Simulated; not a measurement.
# Carriers in La2O3

Aim: where do the bands of La2O3 have their extrema, how heavy are electrons and holes, and what Seebeck coefficient follows?

Method: DFT PBEsol, scalar-relativistic, plane waves, PAW; PAW set soft_1.

Report form: the programs' logs are mostly left out.

## (1) The structure

It takes space group P-62m (No. 189, hexagonal). The conventional cell has a = 6.267 Å, b = 6.267 Å, c = 3.300 Å, α = 90.00°, β = 90.00°, γ = 120.00°. Nearest to La lie 6 O at 2.45 Å. Nearest to O lie 4 La at 2.45 Å. Farther neighbours and most contacts between anions are not listed.

## (2) A first look on a coarse mesh

A cheap first run: it tells metal from semiconductor and sets the mesh and the occupations of what follows.

Contents of input.yaml:

```yaml
crystal:
  lattice:
    - [6.2667802772, 0.0, 0.0]
    - [-3.1333901386, 5.42719092, 0.0]
    - [0.0, 0.0, 3.299766]
  atoms:
    - { symbol: La, position: [0.33333333, 0.66666667, 0.5] }
    - { symbol: La, position: [0.66666667, 0.33333333, 0.5] }
    - { symbol: O, position: [0.491986, 0.491986, 0.0] }
    - { symbol: O, position: [0.0, 0.508014, 0.0] }
    - { symbol: O, position: [0.508014, 0.0, 0.0] }
kpoints:
  mp_grid: { grid: [3, 3, 6] }
hamiltonian:
  xc: pbesol
  pseudopotentials: { kind: paw, paw: { folder: soft_1 }, xc_functional: pbe }
scf:
  occupations: { method: gaussian, width: 0.1 }
output:
  forces: true
  stress: true
  eigenvalues: true
basis:
  ecutwfc: 600.0
```

Launch:

```bash
dft run input.yaml --threads 4 --pin off --max-ram 16384MiB --backend cpu --events-out ev --progress --plain --runs-dir out
```

It took 2.4 s on 4 threads of Arm Neoverse V2, shared host; peak memory 0.45 GiB.

A gap read on the k-mesh alone can miss the band edges.

This step gave:

```yaml
free_energy: -14013.8662 eV
pressure: -1.048 GPa
energy_per_atom: -2802.7732 eV
volume_per_atom: 22.45 Å³/atom
vbm_k: 0, 0, -0.5
cbm_k: 0, 0, 0
gap_on_the_ground_state_mesh: 1.462 eV
direct_gap_on_the_ground_state_mesh: 1.985 eV
```

Force by atom:

| atom | x (eV/Å) | y (eV/Å) | z (eV/Å) | size |
| --- | --- | --- | --- | --- |
| La1 | 0.0000 | 0.0000 | 0.0000 | 0.0000 |
| La2 | 0.0000 | 0.0000 | 0.0000 | 0.0000 |
| O3 | 0.0306 | 0.0530 | 0.0000 | 0.0612 |
| O4 | 0.0306 | -0.0530 | 0.0000 | 0.0612 |
| O5 | -0.0612 | 0.0000 | 0.0000 | 0.0612 |

The cell starts stretched (-1.0 GPa), and the mesh shows a gap of 1.46 eV.

## (3) Relaxation

Band edges move by tens of meV for each per cent of volume, so cell and ions are relaxed before anything is read from the bands.

input.yaml, the sections that differ from step 2:

```yaml
kpoints:
  mp_grid: { grid: [6, 6, 8] }
scf:
  occupations: { method: gaussian, width: 0.02 }
output:
  forces: true
  stress: true
  eigenvalues: true
  write_density: true
  write_potential: true
  elf: true
  volumetric_format: npy
relax:
  adjacent_minimum: "off"
  f_tol: 0.005
  max_steps: 80
  cell: { stress_tol: 0.05 }
# crystal, hamiltonian, basis: as in step 2
```

The job ended after 30 s (4 threads; peak memory 0.55 GiB).

Step by step:

| step | energy less that of the first step (eV) | largest force component (eV/Å) | pressure (GPa) | volume (Å³) |
| --- | --- | --- | --- | --- |
| 1 | 0.0000 | 0.0613 | -1.05 | 112.23 |
| 2 | 0.0964 | 0.0011 | 1.94 | 111.57 |
| 3 | -0.0219 | 0.0370 | -0.05 | 111.95 |
| 4 | -0.0225 | 0.0299 | 0.03 | 111.88 |
| 5 | -0.0236 | 0.0022 | 0.00 | 111.90 |
| 6* | -0.0236 | 0.0022 | 0.00 | 111.90 |

Relaxation steps marked * repeat the geometry before them on a plane-wave basis chosen anew for their cell, so energy and pressure can jump there. Relaxation step 2 was tried and not accepted.

The run keeps the 12 symmetry operations that it works with, so distortions that break them were not tested.

| conventional cell, symmetrised | before | after | change |
| --- | --- | --- | --- |
| a (Å) | 6.267 | 6.303 | +0.6 % |
| b (Å) | 6.267 | 6.303 | +0.6 % |
| c (Å) | 3.300 | 3.252 | -1.4 % |
| volume (Å³/atom) | 22.45 | 22.38 | -0.3 % |

The atoms that moved most (Å, as changes of fractional coordinates times the final cell):

| atom | dx | dy | dz | length |
| --- | --- | --- | --- | --- |
| O5 | -0.049 | 0.000 | 0.000 | 0.049 |
| O3 | 0.024 | 0.042 | 0.000 | 0.049 |
| O4 | 0.024 | -0.042 | 0.000 | 0.049 |

Final coordinates:

```xyz
5
Lattice="6.3033 0.0000 0.0000 -3.1517 5.4588 0.0000 0.0000 0.0000 3.2520" Properties=species:S:1:pos:R:3 pbc="T T T"
La    0.0000    3.6392    1.6260
La    3.1517    1.8196    1.6260
O     1.5749    2.7278    0.0000
O    -1.5767    2.7310    0.0000
O     3.1535    0.0000    0.0000
```

This step gave:

| Item | Value |
| --- | --- |
| free energy | -14013.8901 eV |
| pressure | -0.001260 GPa |
| energy per atom | -2802.7780 eV |
| volume per atom | 22.38 Å³/atom |
| gap on the ground-state mesh | 1.392 eV |
| direct gap on the ground-state mesh | 1.943 eV |

Electrostatic potential energy in the ab plane at fractional z = 0.000, with atoms of O within 0.2 Å of it. With pseudopotentials it is smooth inside the atoms' cores, unlike the true potential.

Ten even steps from '0' (-32 eV) to '9' (12 eV), each cell a mean:
```
999999830049999999
999999953699999999
999999988999999999
999999889999999999
999998888999999999
999988889999999999
437988887437999998
005988972006999972
028999830028999830
279999831278888831
999999987888888977
999999999988889999
999999999988899999
999999999999999999
999999999768999999
999999995116999999
999999960017999999
```
Columns run along a (6.3 Å; values clipped at the 3rd and 97th percentile), rows up along b (6.3 Å). Atoms in or near the plane, at fractional coordinates: O at (0.50, 0.50), O at (0.00, 0.50), O at (0.50, 0.00).

ELF in the ab plane at fractional z = 0.000, with atoms of O within 0.2 Å of it. It is the smooth field of the valence electrons, not physical close to the nuclei.

Ten even steps from '0' (0.00) to '9' (0.81), each cell a mean:
```
000026997798520000
000026999984100000
000013677531000000
121001222101121000
554200000135541003
898510013788741036
999610148999830269
689610489689711599
598402796598302796
996115999984103899
962026899841003799
630025775200002577
200023321011100233
000000002355310001
000000147999731000
000002589999841000
000014897489741000
```
Columns run along a (6.3 Å), rows up along b (6.3 Å). Atoms in or near the plane, at fractional coordinates: O at (0.50, 0.50), O at (0.00, 0.50), O at (0.50, 0.00).

Valence density in the ab plane at fractional z = 0.000, with atoms of O within 0.2 Å of it. It is the smooth field of the valence electrons, not physical close to the nuclei.

Ten steps, logarithmic in the rise over the least value, from '0' (0.0 e/Å³) to '9' (7.8 e/Å³), each cell a mean:
```
000002479974100000
000012467642000000
000012344321000000
001112222111000000
122212222222110000
344322222444210012
775422235775311135
986322358986311258
985212479985212479
753112478753223578
421012455432223455
110001233222222232
000001111122211111
000000011233211000
000000123565310000
000000146886310000
000001369985310000
```
Columns run along a (6.3 Å), rows up along b (6.3 Å). Atoms in or near the plane, at fractional coordinates: O at (0.50, 0.50), O at (0.00, 0.50), O at (0.50, 0.00).

## (4) Tighter thresholds

The runs that follow take small differences, which need a base closer to rest than an ordinary relaxation gives.

input.yaml, the sections that differ from step 3:

```yaml
crystal:
  lattice:
    - [6.3033262666, 0.0, 0.0]
    - [-3.1516631333, 5.4588406752, 0.0]
    - [0.0, 0.0, 3.2520303024]
  atoms:
    - { symbol: La, position: [0.3333333333, 0.6666666667, 0.5] }
    - { symbol: La, position: [0.6666666667, 0.3333333333, 0.5] }
    - { symbol: O, position: [0.4997111617, 0.4997111617, 0.0] }
    - { symbol: O, position: [0.0, 0.5002888383, 0.0] }
    - { symbol: O, position: [0.5002888383, 0.0, 0.0] }
scf:
  occupations: { method: fixed }
output:
  forces: true
  stress: true
  eigenvalues: true
relax:
  adjacent_minimum: "off"
  f_tol: 0.001
  max_steps: 60
  cell: { stress_tol: 0.01 }
# kpoints, hamiltonian, basis: as in step 3
```

It took 22 s on 4 threads; peak memory 0.55 GiB.

Little changed from the start: no atom moved by 0.005 Å and no cell edge by 0.1 %.

Numbers from this step:

| Item | Value |
| --- | --- |
| pressure | 8.80e-5 GPa |

## (5) Band mesh and path

A mesh of 12×12×16 points at fixed density shows where the extrema lie and feeds the interpolation.

Contents of input.yaml:

```yaml
crystal:
  lattice:
    - [6.3031408009, 0.0, 0.0]
    - [-3.1515704005, 5.4586800572, 0.0]
    - [0.0, 0.0, 3.2521184981]
  atoms:
    - { symbol: La, position: [0.3333333333, 0.6666666667, 0.5] }
    - { symbol: La, position: [0.6666666667, 0.3333333333, 0.5] }
    - { symbol: O, position: [0.4999999237, 0.4999999237, 0.0] }
    - { symbol: O, position: [0.0, 0.5000000763, 0.0] }
    - { symbol: O, position: [0.5000000763, 0.0, 0.0] }
kpoints:
  mp_grid: { grid: [6, 6, 8] }
  band_path:
    path:
      - [[0.0, 0.0, 0.0], [0.5, 0.0, 0.0], [0.33333333, 0.33333333, 0.0], [0.0, 0.0, 0.0], [0.0, 0.0, 0.5], [0.5, 0.0, 0.5], [0.33333333, 0.33333333, 0.5], [0.0, 0.0, 0.5]]
      - [[0.5, 0.0, 0.5], [0.5, 0.0, 0.0]]
      - [[0.33333333, 0.33333333, 0.5], [0.33333333, 0.33333333, 0.0]]
    npoints: 8
hamiltonian:
  xc: pbesol
  pseudopotentials: { kind: paw, paw: { folder: soft_1 }, xc_functional: pbe }
scf:
  occupations: { method: gaussian, width: 0.01 }
  n_extra_bands: 11
output:
  eigenvalues: true
  boltztrap: { nscf_kmesh: [12, 12, 16] }
basis:
  ecutwfc: 600.0
checkpoint:
  read: start.run
  write: ck
  compress: false
  write_wavefunctions: false
  write_every: 100000
```

Elapsed: 12 s, on 4 threads; peak memory 0.73 GiB; 45 s of CPU time.

Numbers from this step:

```
free energy                  : -14013.8902 eV
gap on the ground-state mesh : 1.391 eV
```

Electronic bands along the path, in eV, zero at the Fermi level of the run; v1 is the highest filled band, c1 the lowest empty one:

| point | v4 | v3 | v2 | v1 | c1 | c2 | c3 | c4 |
| --- | --- | --- | --- | --- | --- | --- | --- | --- |
| Γ | -1.79 | -1.79 | -1.55 | -1.25 | 0.70 | 2.70 | 3.18 | 3.18 |
| halfway | -2.15 | -1.82 | -1.71 | -1.50 | 1.12 | 2.99 | 3.15 | 3.32 |
| M | -2.45 | -2.03 | -1.88 | -1.74 | 1.81 | 2.67 | 3.45 | 3.57 |
| halfway | -2.38 | -2.05 | -1.96 | -1.77 | 1.95 | 2.60 | 3.42 | 3.62 |
| K | -2.19 | -2.17 | -2.17 | -1.79 | 2.31 | 2.31 | 3.41 | 3.72 |
| halfway | -2.26 | -1.79 | -1.78 | -1.58 | 1.25 | 3.04 | 3.11 | 3.38 |
| Γ | -1.79 | -1.79 | -1.55 | -1.25 | 0.70 | 2.70 | 3.18 | 3.18 |
| halfway | -2.37 | -2.37 | -2.14 | -1.36 | 2.17 | 3.36 | 3.53 | 3.53 |
| A | -2.03 | -2.03 | -1.14 | -0.70 | 3.52 | 3.58 | 3.61 | 3.67 |
| halfway | -2.15 | -2.09 | -1.34 | -1.06 | 3.52 | 3.55 | 3.63 | 3.66 |
| L | -2.40 | -2.21 | -1.50 | -1.42 | 3.58 | 3.63 | 3.65 | 3.65 |
| halfway | -2.43 | -2.30 | -1.52 | -1.46 | 3.59 | 3.63 | 3.66 | 3.70 |
| H | -2.56 | -2.46 | -1.52 | -1.52 | 3.61 | 3.61 | 3.69 | 3.69 |
| halfway | -2.19 | -2.13 | -1.39 | -1.16 | 3.54 | 3.56 | 3.65 | 3.66 |
| A | -2.03 | -2.03 | -1.14 | -0.70 | 3.52 | 3.58 | 3.61 | 3.67 |
| jump to L | -2.40 | -2.21 | -1.50 | -1.42 | 3.58 | 3.63 | 3.65 | 3.65 |
| halfway | -1.82 | -1.77 | -1.77 | -1.67 | 2.89 | 3.26 | 3.66 | 3.71 |
| M | -2.45 | -2.03 | -1.88 | -1.74 | 1.81 | 2.67 | 3.45 | 3.57 |
| jump to H | -2.56 | -2.46 | -1.52 | -1.52 | 3.61 | 3.61 | 3.69 | 3.69 |
| halfway | -2.02 | -1.96 | -1.64 | -1.64 | 3.12 | 3.12 | 3.57 | 3.81 |
| K | -2.19 | -2.17 | -2.17 | -1.79 | 2.31 | 2.31 | 3.41 | 3.72 |

On this path the gap is indirect, 1.39 eV, with the valence top at A and the conduction bottom at Γ. The least direct gap is 1.94 eV.

## (6) Curvature at the band edges

Central differences along 13 directions give the curvature at each extremum. Two step lengths are used, which the caption names.

input.yaml, the sections that differ from step 5:

```yaml
kpoints:
  mp_grid: { grid: [6, 6, 8] }
output:
  eigenvalues: true
  eigenstates:
    kpoints:
      - [0.0, 0.0, 0.0]
      - [0.008025408, -0.004012704, 0.0]
      - [0.0, 0.006950207, 0.0]
      - [0.0, 0.0, 0.004140726]
      - [0.005674821, 0.002077128, 0.0]
      - [0.005674821, -0.007751949, 0.0]
      - [0.005674821, -0.00283741, 0.002927935]
      - [0.005674821, -0.00283741, -0.002927935]
      [... 151 more points cut here ...]
# crystal, hamiltonian, scf, basis, checkpoint: as in step 5
```

It took 9.3 s on 4 threads; peak memory 0.72 GiB.

Numbers from this step:

| Item | Value |
| --- | --- |
| gap | 1.391 eV |
| least direct gap at the extrema | 1.943 eV |

Principal masses from central differences at 0.008 and 0.03 1/Å; none where several bands meet, where no mass tensor could be fitted or where the gap at the point is too small for a parabola. Band extrema:

| band | point | k1 | k2 | k3 | valleys in the zone | degeneracy | E - E_VBM (eV) | direct gap there (eV) | m1 (m_e) | m2 (m_e) | m3 (m_e) | DOS mass of one valley (m_e) | conductivity mass (m_e) | non-parabolicity (1/eV) |
| --- | --- | --- | --- | --- | --- | --- | --- | --- | --- | --- | --- | --- | --- | --- |
| conduction | Γ | 0 | 0 | 0 | 1 | 1 | 1.391 | 1.943 | 0.444 | 0.685 | 0.685 | 0.593 | 0.58 | - |
| valence | A | 0 | 0 | -0.5 | 1 | 1 | 0 | 4.219 | 0.594 | 0.699 | 0.699 | 0.662 | 0.66 | - |
| valence | Γ | 0 | 0 | 0 | 1 | 1 | -0.5517 | 1.943 | 0.489 | 1.13 | 1.13 | 0.855 | 0.786 | - |

Cartesian directions of the cell. Directional masses, by row:

| band | point | branch from the edge | offset from the edge (eV) | m along 100 (m_e) | m along 010 (m_e) | m along 001 (m_e) | m along 110 (m_e) | m along 101 (m_e) | m along 011 (m_e) | m along 111 (m_e) |
| --- | --- | --- | --- | --- | --- | --- | --- | --- | --- | --- |
| conduction | Γ | 1 | 0 | 0.685 | 0.685 | 0.444 | 0.685 | 0.539 | 0.539 | 0.58 |
| valence | A | 1 | 0 | 0.698 | 0.698 | 0.593 | 0.698 | 0.642 | 0.642 | 0.66 |
| valence | Γ | 1 | 0 | 1.13 | 1.13 | 0.486 | 1.13 | 0.684 | 0.684 | 0.788 |

The band alignment (eV, zero at the valence-band maximum):

|  | energy (eV) |
| --- | --- |
| conduction Γ | 1.39 |
| valence A | 0.00 |
| valence Γ | -0.55 |

The refined gap is 1.391 eV, within a few meV of the value on the ground-state mesh. Spin–orbit coupling is left out, and with these heavy atoms it can move the edges and change the masses.

(Continued in part 2 of 2.)

[Launcher and loader lines and one remark on files are left out of these logs.]

[Logs are printed without paths, hosts, clocks, repeated set-up lines and the standing remarks that a program may print on its own settings, such as how far it seeks lower states.]

[Hosts, paths, dates, database ids (printed as entryN), source tags and the programs' standing remarks are cut or masked in the printed files.]
